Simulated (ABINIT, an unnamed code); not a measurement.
**Sr2GaSbO6 (Fm-3m): one start, several treatments of the self-energy**

How much does the gap of Sr2GaSbO6 (Fm-3m) depend on the approximation to the self-energy?

Main program and level: ABINIT 10.8.3; LDA and many-body steps on it, plane waves.

Report form: the programs' logs are mostly left out.

## 1. The structure

It takes space group Fm-3m (No. 225, cubic). The conventional cell has a = 7.977 Å, b = 7.977 Å, c = 7.977 Å, α = 90.00°, β = 90.00°, γ = 90.00°. Nearest to Sr lie 12 O at 2.82 Å. Nearest to Ga lie 6 O at 2.00 Å. Nearest to Sb lie 6 O at 1.99 Å. O has 1 Sb at 1.99 Å and 1 Ga at 2.00 Å and 4 Sr at 2.82 Å nearest. Farther neighbours and most contacts between anions are not listed.

The cell and positions are those that the Materials Project relaxed with its own functionals (PBE, PBE+U or r2SCAN), kept fixed. Spin-orbit coupling is left out unless a step names it.

## 2. Empty states on the mesh, 2×2×2 mesh, 280 bands

This step: ABINIT 10.8.3; DFT, LDA, plane waves, norm-conserving pseudopotentials.

The sums over transitions need many empty states on a uniform mesh; this step solves for them.

Contents of run.abi:

```
acell 3*1.0 Angstrom
rprim 
  -0.000000000000 3.988719000000 3.988719000000
  3.988719000000 0.000000000000 3.988719000000
  3.988719000000 3.988719000000 0.000000000000
ntypat 4
znucl 38 31 51 8
natom 10
typat 1 1 2 3 4 4 4 4 4 4
xred 
  0.250000000000 0.250000000000 0.250000000000
  0.750000000000 0.750000000000 0.750000000000
  0.000000000000 0.000000000000 0.000000000000
  0.500000000000 0.500000000000 0.500000000000
  0.749888000000 0.250112000000 0.749888000000
  0.250112000000 0.250112000000 0.749888000000
  0.749888000000 0.749888000000 0.250112000000
  0.749888000000 0.250112000000 0.250112000000
  0.250112000000 0.749888000000 0.250112000000
  0.250112000000 0.749888000000 0.749888000000
pp_dirpath "pseudos"
pseudos "Sr.upf, Ga.upf, Sb.upf, O.upf"
ecut 45
ngkpt 2 2 2
nshiftk 1
shiftk 0 0 0
kptopt 1
chksymbreak 0
iscf -2
irdden 1
istwfk *1
nband 280
nbdbuf 24
tolwfr 1e-09
nstep 60
prtvol 0
indata_prefix "in"
outdata_prefix "out"
tmpdata_prefix "tmp"
```

Command:

```
> OMP_NUM_THREADS=1 mpirun -n 4 abinit run.abi > log
```

Run time: 8.2 min. Hardware: 4 MPI ranks of Arm Neoverse N1, shared host; peak memory 0.6 GiB; 31 min of CPU time.

Numbers from this step:

- gap: 0.5595 eV
- k of the valence top: 0, 0, 0
- k of the conduction bottom: 0, 0, 0
- least direct gap: 0.5595 eV
- k points computed: 3
- lowest point of the top converged band, above the valence top: 71.4421 eV

On this mesh the gap is 0.559 eV.

The density comes from a self-consistent run that is not shown.

## 3. Screening, 2×2×2 mesh, 134 bands, screening to 114.3 eV

The RPA dielectric matrix is built and inverted for each q.

This step: RPA screening on LDA, plane waves, norm-conserving pseudopotentials.

Edit run.abi of step 2 so:

```diff
@@ -28,10 +28,11 @@
 chksymbreak 0
-iscf -2
-irdden 1
 istwfk *1
-nband 280
-nbdbuf 24
-tolwfr 1e-09
-nstep 60
-prtvol 0
+occopt 1
+irdwfk 1
+optdriver 3
+nband 134
+ecuteps 4.2
+inclvkb 2
+awtr 1
+symchi 1
 indata_prefix "in"
```

Wall time 3.1 min (4 MPI ranks); peak memory 2.4 GiB; 12 min of CPU time.

This step gave:

```
ε∞ with local fields, on this mesh, along the program's q direction : 9.405
the same without local fields                                       : 10.03
plasma frequency                                                    : 32.96 eV
plane waves in the screening matrix                                 : 339
```

Local fields lower ε∞ by 6 %. On a Γ-centred mesh this coarse the value itself is usually too large, while a short band sum pulls it down.

## 4. G0W0, Godby-Needs plasmon pole

The self-energy is evaluated for the states that the input lists, and the levels follow from it, in one-shot runs by the linearised quasiparticle equation.

This step: G0W0 on LDA, plane waves, norm-conserving pseudopotentials.

Edit run.abi of step 3 so:

```diff
@@ -31,8 +31,15 @@
 irdwfk 1
-optdriver 3
+optdriver 4
 nband 134
+gwcalctyp 0
+ecutsigx 45
+symsigma 1
+nkptgw 1
+kptgw 
+  0.0000000000 0.0000000000 0.0000000000
+bdgw 
+  48 53
 ecuteps 4.2
-inclvkb 2
-awtr 1
-symchi 1
+irdscr 1
+ppmodel 1
 indata_prefix "in"
```

It took 25 s on 4 MPI ranks; peak memory 2.2 GiB.

Numbers from this step:

```yaml
g0w0_gap_on_the_points_computed: 2.428 eV
starting_gap_on_the_mesh: 0.5595 eV
k_of_the_valence_top: 0, 0, 0
k_of_the_conduction_bottom: 0, 0, 0
z_at_the_valence_top: 0.783
z_at_the_conduction_bottom: 0.832
least_direct_g0w0_gap_on_the_computed_points: 2.428 eV
```

The gap on the mesh goes from 0.56 eV to 2.43 eV, a correction of +1.87 eV.

## 5. G0W0, Engel-Farid plasmon pole

Edit run.abi of step 4 so:

```diff
@@ -43,3 +43,3 @@
 irdscr 1
-ppmodel 1
+ppmodel 4
 indata_prefix "in"
```

The job ended after 25 s (4 MPI ranks; peak memory 2.2 GiB).

This step gave:

```
G0W0 gap on the points computed              : 2.336 eV
starting gap on the mesh                     : 0.5595 eV
k of the valence top                         : 0, 0, 0
k of the conduction bottom                   : 0, 0, 0
Z at the valence top                         : 0.804
Z at the conduction bottom                   : 0.852
least direct G0W0 gap on the computed points : 2.336 eV
```

Against G0W0 in ABINIT (2×2×2 mesh, 134 bands, screening to 114.3 eV, Godby-Needs plasmon pole), the gap moves by −0.092 eV.

## 6. G0W0, Hybertsen-Louie plasmon pole

Edit run.abi of step 5 so:

```diff
@@ -43,3 +43,3 @@
 irdscr 1
-ppmodel 4
+ppmodel 2
 indata_prefix "in"
```

Elapsed: 28 s, on 4 MPI ranks; peak memory 2.2 GiB.

This step gave:

```yaml
g0w0_gap_on_the_points_computed: 2.474 eV
starting_gap_on_the_mesh: 0.5595 eV
k_of_the_valence_top: 0, 0, 0
k_of_the_conduction_bottom: 0, 0, 0
least_direct_g0w0_gap_on_the_computed_points: 2.474 eV
```

Against G0W0 in ABINIT (2×2×2 mesh, 134 bands, screening to 114.3 eV, Godby-Needs plasmon pole), the gap moves by +0.046 eV.

## 7. One-shot Hartree-Fock

This step: one-shot Hartree-Fock on LDA, plane waves, norm-conserving pseudopotentials.

Edit run.abi of step 6 so:

```diff
@@ -32,4 +32,4 @@
 optdriver 4
-nband 134
-gwcalctyp 0
+nband 54
+gwcalctyp 5
 ecutsigx 45
@@ -41,5 +41,4 @@
   48 53
-ecuteps 4.2
-irdscr 1
-ppmodel 2
+ixc_sigma 40
+fftgw 31
 indata_prefix "in"
```

Wall time 15 s (4 MPI ranks); peak memory 2.1 GiB.

This step gave:

- quasiparticle gap on the points computed: 10.68 eV
- starting gap on the mesh: 0.5595 eV
- k of the valence top: 0, 0, 0
- k of the conduction bottom: 0, 0, 0
- least direct quasiparticle gap on the computed points: 10.68 eV

Against G0W0 in ABINIT (2×2×2 mesh, 134 bands, screening to 114.3 eV, Godby-Needs plasmon pole), the gap moves by +8.254 eV.

## 8. Screening, 2×2×2 mesh, 134 bands, screening to 114.3 eV

This step: RPA screening on LDA, plane waves, norm-conserving pseudopotentials.

Edit run.abi of step 7 so:

```diff
@@ -31,14 +31,14 @@
 irdwfk 1
-optdriver 4
-nband 54
-gwcalctyp 5
-ecutsigx 45
-symsigma 1
-nkptgw 1
-kptgw 
-  0.0000000000 0.0000000000 0.0000000000
-bdgw 
-  48 53
-ixc_sigma 40
-fftgw 31
+optdriver 3
+nband 134
+ecuteps 4.2
+inclvkb 2
+awtr 1
+symchi 1
+gwcalctyp 2
+nfreqre 16
+freqremax 40 eV
+nfreqim 8
+spmeth 1
+nomegasf 120
 indata_prefix "in"
```

It took 4.9 min on 4 MPI ranks; peak memory 3.2 GiB; 19 min of CPU time.

Numbers from this step:

```yaml
eps_infinity_with_local_fields_on_this_mesh_along_the_program_s_q_direction: 9.343
the_same_without_local_fields: 10.13
plasma_frequency: 32.96 eV
plane_waves_in_the_screening_matrix: 339
```

## 9. G0W0, contour deformation

This step: G0W0 on LDA, plane waves, norm-conserving pseudopotentials.

Edit run.abi of step 8 so:

```diff
@@ -31,14 +31,14 @@
 irdwfk 1
-optdriver 3
+optdriver 4
 nband 134
+gwcalctyp 2
+ecutsigx 45
+symsigma 1
+nkptgw 1
+kptgw 
+  0.0000000000 0.0000000000 0.0000000000
+bdgw 
+  48 53
 ecuteps 4.2
-inclvkb 2
-awtr 1
-symchi 1
-gwcalctyp 2
-nfreqre 16
-freqremax 40 eV
-nfreqim 8
-spmeth 1
-nomegasf 120
+irdscr 1
 indata_prefix "in"
```

Wall time 30 s (4 MPI ranks); peak memory 2.2 GiB.

Numbers from this step:

| Quantity | Value |
| --- | --- |
| G0W0 gap on the points computed | 2.354 eV |
| starting gap on the mesh | 0.5595 eV |
| k of the valence top | 0, 0, 0 |
| k of the conduction bottom | 0, 0, 0 |
| least direct G0W0 gap on the computed points | 2.354 eV |

Against G0W0 in ABINIT (2×2×2 mesh, 134 bands, screening to 114.3 eV, Godby-Needs plasmon pole), the gap moves by −0.074 eV.

## 10. Side by side

Times are wall times on 4 MPI ranks of Arm Neoverse N1, shared host, good to a factor of about two. A run's time includes the screening step that it read.

| run | mesh | bands | screening cutoff (eV) | DFT gap (eV) | gap on the mesh (eV) | direct (eV) | ε∞ used | time |
| --- | --- | --- | --- | --- | --- | --- | --- | --- |
| G0W0, Godby-Needs plasmon pole | 2×2×2 | 134 | 114.3 | 0.559 | 2.428 | 2.428 | 9.40 | 3.5 min |
| G0W0, Engel-Farid plasmon pole | 2×2×2 | 134 | 114.3 | 0.559 | 2.336 | 2.336 | 9.40 | 3.5 min |
| G0W0, Hybertsen-Louie plasmon pole | 2×2×2 | 134 | 114.3 | 0.559 | 2.474 | 2.474 | 9.40 | 3.5 min |
| one-shot Hartree-Fock | 2×2×2 | - | - | 0.559 | 10.682 | 10.682 | - | 15 s |
| G0W0, contour deformation | 2×2×2 | 134 | 114.3 | 0.559 | 2.354 | 2.354 | 9.34 | 5.4 min |

## 11. Outcome

```yaml
g0w0_godby_needs_plasmon_pole: 2.428 eV
g0w0_engel_farid_plasmon_pole: 2.336 eV
g0w0_hybertsen_louie_plasmon_pole: 2.474 eV
one_shot_hartree_fock: 10.682 eV
g0w0_contour_deformation: 2.354 eV
known_limits: not at the basis limit; no spin-orbit coupling; coarse k mesh
```

In words: G0W0, Engel-Farid plasmon pole: −0.092 eV against G0W0, Godby-Needs plasmon pole. G0W0, Hybertsen-Louie plasmon pole: +0.046 eV against G0W0, Godby-Needs plasmon pole. One-shot Hartree-Fock: +8.254 eV against G0W0, Godby-Needs plasmon pole. G0W0, contour deformation: −0.074 eV against G0W0, Godby-Needs plasmon pole. Bare exchange alone opens the gap to 10.68 eV; against G0W0, correlation takes back 8.25 eV. Bands and cutoff are finite, so the gap is not at the basis limit. The miss can reach some tenths of an eV and take either sign; the mesh is an error of its own. In the G0W0 runs levels were corrected at 1 k point alone, so a gap called «on the mesh» is the least over those, and an edge elsewhere would be missed. The 2×2×2 mesh is coarse for this cell, which bears on the long-range parts of exchange and screening. The many-body steps are scalar-relativistic: spin-orbit coupling is not in them.

[Paths, hosts, dates, memory and timing lines, banners, echoed tables and standing remarks are left out of the program output.]

[Logs are printed without paths, hosts, clocks, repeated set-up lines and the standing remarks that a program may print on its own settings, such as how far it seeks lower states.]

[Runs of the session that timed out or met a known fault of the program may be left out.]

[Hosts, paths, dates, database ids (printed as entryN), source tags and the programs' standing remarks are cut or masked in the printed files.]

[G0W0 gaps are taken among the corrected bands and points alone; a level outside them can change the order at an edge.]

[Where the unnamed code stands beside ABINIT at settings called matched, ABINIT's density can come from a denser mesh and the files from another edition; pairs whose starting gaps differed by over 0.03 eV were left out, so agreement reads better than it is.]
